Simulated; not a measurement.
# Moving the knobs of a GW run on ZrO2 (P4_2/nmc)

A base run on ZrO2 (P4_2/nmc), then changed inputs.

Program: an electronic-structure code. Level of theory: G0W0 on PBE, plane waves, PAW; PAW set soft_1. Results are calculated unless marked as measured.

Report form: the programs' logs are mostly left out.

**1. Starting point**

It takes space group P4_2/nmc (No. 137, tetragonal). The conventional cell has a = 3.596 Å, b = 3.596 Å, c = 5.177 Å, α = 90.00°, β = 90.00°, γ = 90.00°. Zr has 8 O at 2.08 to 2.37 Å nearest. Nearest to O lie 4 Zr at 2.08 to 2.37 Å. Farther neighbours and most contacts between anions are not listed.

The cell and positions come from the Crystallography Open Database and are kept as given unless a step says otherwise. This is not the form that ZrO2 usually takes at ambient conditions.

**2. The base run: 6×6×4 mesh, 246 empty bands, screening to 138 eV, PAW set soft_1 files**

Now the one-shot GW correction: screening in the RPA, then the self-energy of the levels asked for. This step takes PAW set soft_1 files.

Input file input.yaml:

```yaml
crystal:
  lattice:
    - [3.5961, 0.0, 0.0]
    - [0.0, 3.5961, 0.0]
    - [0.0, 0.0, 5.177]
  atoms:
    - { symbol: Zr, position: [0.0, 0.0, 0.0] }
    - { symbol: Zr, position: [0.5, 0.5, 0.5] }
    - { symbol: O, position: [0.0, 0.5, 0.203] }
    - { symbol: O, position: [0.0, 0.5, 0.703] }
    - { symbol: O, position: [0.5, 0.0, 0.297] }
    - { symbol: O, position: [0.5, 0.0, 0.797] }
kpoints:
  mp_grid: { grid: [6, 6, 4] }
hamiltonian:
  xc: pbe
  pseudopotentials: { kind: paw, paw: { folder: soft_1 } }
scf:
  occupations: { method: fixed }
gw:
  n_empty_bands: 246
  ecut_chi: 138
  qp_bands: [v2, c2]
  qp_kpoints: band_edges
  screening: { model: contour_deformation }
```

Launch:

```bash
$ dft run input.yaml --threads 3 --pin off --max-ram 92160MiB --backend cuda --events-out ev --progress --plain --runs-dir out --devices 1 --max-vram 13GiB
```

Elapsed: 44 s, on 1 × NVIDIA H100 80GB HBM3 (shared by 6 runs) with 3 threads of AMD EPYC 7R13 (Zen 3), shared host; peak memory 1.5 GiB.

This step gave:

| Property | Result |
| --- | --- |
| bands summed | 270 |
| RPA ε∞ on this mesh (eigenvalues) | 4.947, 5.511, 5.511 |
| plane waves in the screening matrix | 237 |
| q-points in the mesh | 144 |
| G0W0 gap on the mesh | 5.503 eV |
| k of the valence top | 0.1667, 0.1667, 0 |
| k of the conduction bottom | 0, 0, 0 |
| starting gap on the mesh | 4.034 eV |
| Z at the valence top | 0.7582 |
| Z at the conduction bottom | 0.8039 |
| least direct G0W0 gap on the computed points | 5.614 eV |

The gap on the mesh goes from 4.03 eV to 5.50 eV, a correction of +1.47 eV. Between the two edge states, bare exchange in place of the xc potential would open the gap by 11.45 eV, and correlation takes back 9.98 eV.

**3. Variant: low screening cutoff**

Changes to input.yaml since step 2:

```diff
@@ -13,3 +13,3 @@
 kpoints:
-  mp_grid: { grid: [6, 6, 4] }
+  mp_grid: { grid: [4, 4, 4] }
 hamiltonian:
@@ -20,4 +20,4 @@
 gw:
-  n_empty_bands: 246
-  ecut_chi: 138
+  n_empty_bands: 199
+  ecut_chi: 40
   qp_bands: [v2, c2]
```

It took 16 s on 1 × NVIDIA H100 80GB HBM3 (shared by 6 runs) with 3 threads; peak memory 1.1 GiB.

Against the base:

```tsv
setting	base	variant
mesh	6×6×4	4×4×4
empty bands	246	199
screening cutoff (eV)	138	40
```

```tsv
quantity	variant	base
starting gap on the mesh	4.034	4.034
G0W0 gap on the mesh	5.612	5.503
least direct G0W0 gap on the computed points	5.737	5.614
Z at the valence top	0.775	0.758
Z at the conduction bottom	0.811	0.804
```

**4. Variant: wider window of levels**

Changes to input.yaml since step 3:

```diff
@@ -20,6 +20,6 @@
 gw:
-  n_empty_bands: 199
-  ecut_chi: 40
-  qp_bands: [v2, c2]
-  qp_kpoints: band_edges
+  n_empty_bands: 152
+  ecut_chi: 100
+  qp_bands: [v8, c6]
+  qp_kpoints: [[0, 0, 0]]
   screening: { model: contour_deformation }
```

Wall time 14 s (1 × NVIDIA H100 80GB HBM3 (shared by 6 runs) with 3 threads); peak memory 1.1 GiB.

Absolute levels on the run's own zero. QP, by row:

```tsv
k index	band	KS (eV)	Sigma_x (eV)	Sigma_c (eV)	Vxc (eV)	Z	QP linearised (eV)	QP (eV)	source	doubts
0	17	8.806	-25.29	5.142	-19.52	0.7436	8.169	8.176	root	
0	18	8.806	-25.29	5.142	-19.52	0.7436	8.169	8.176	root	
0	19	9.992	-25.86	4.634	-20.82	0.759	9.584	9.586	root	
0	20	9.992	-25.86	4.634	-20.82	0.759	9.584	9.586	root	
0	21	10.73	-25.02	4.328	-20.31	0.7633	10.34	10.35	root	
0	22	11.15	-25.77	4.677	-20.72	0.76	10.77	10.77	root	
0	23	11.15	-25.77	4.677	-20.72	0.76	10.77	10.77	root	
0	24	11.15	-26.32	4.752	-21.22	0.7609	10.8	10.8	root	
0	25	15.29	-10.55	-5.331	-16.95	0.8041	16.37	16.36	root	
0	26	15.81	-11.03	-4.908	-16.94	0.7976	16.83	16.81	root	
0	27	16.4	-12.1	-5.113	-18.37	0.7876	17.57	17.56	root	
0	28	16.54	-10.98	-6.02	-18.21	0.7845	17.78	17.75	root	
0	29	17.89	-12.91	-5.196	-19.4	0.8012	19.2	19.18	root	
0	30	18.23	-7.799	-4.509	-12.77	0.8289	18.69	18.69	root
```

Against the base:

```tsv
setting	base	variant
mesh	6×6×4	4×4×4
empty bands	246	152
screening cutoff (eV)	138	100
levels asked	v2 to c2	v8 to c6
points asked	band edges	[[0, 0, 0]]
```

**5. What came out**

- base: 5.50 eV, 44 s
- low screening cutoff: 5.61 eV, 16 s
- wider window of levels: direct gap at the listed points 5.56 eV, 14 s

**Reading.** Low screening cutoff: the gap moves by +0.11 eV and the time by a factor of 0.36; such settings are too crude to quote. The variant differs from the base in mesh, empty bands and screening cutoff together, so the change can't be laid to one of them. Wider window of levels: only the listed points were computed; the least direct gap there is 5.56 eV, with mesh, empty bands, screening cutoff, levels asked and points asked changed against the base. All runs here use a coarse mesh and modest cutoffs; they test settings and are not final values. The many-body steps are scalar-relativistic: spin-orbit coupling is not in them.

[Paths, hosts, dates, memory and timing lines, banners, echoed tables and standing remarks are left out of the program output.]

[Logs are printed without paths, hosts, clocks, repeated set-up lines and the standing remarks that a program may print on its own settings, such as how far it seeks lower states.]

[Runs of the session that timed out or met a known fault of the program may be left out.]

[Cells called generated may have been cut or substituted from an entry of the Crystallography Open Database or the Materials Project.]

[Hosts, paths, dates, database ids (printed as entryN), source tags and the programs' standing remarks are cut or masked in the printed files.]
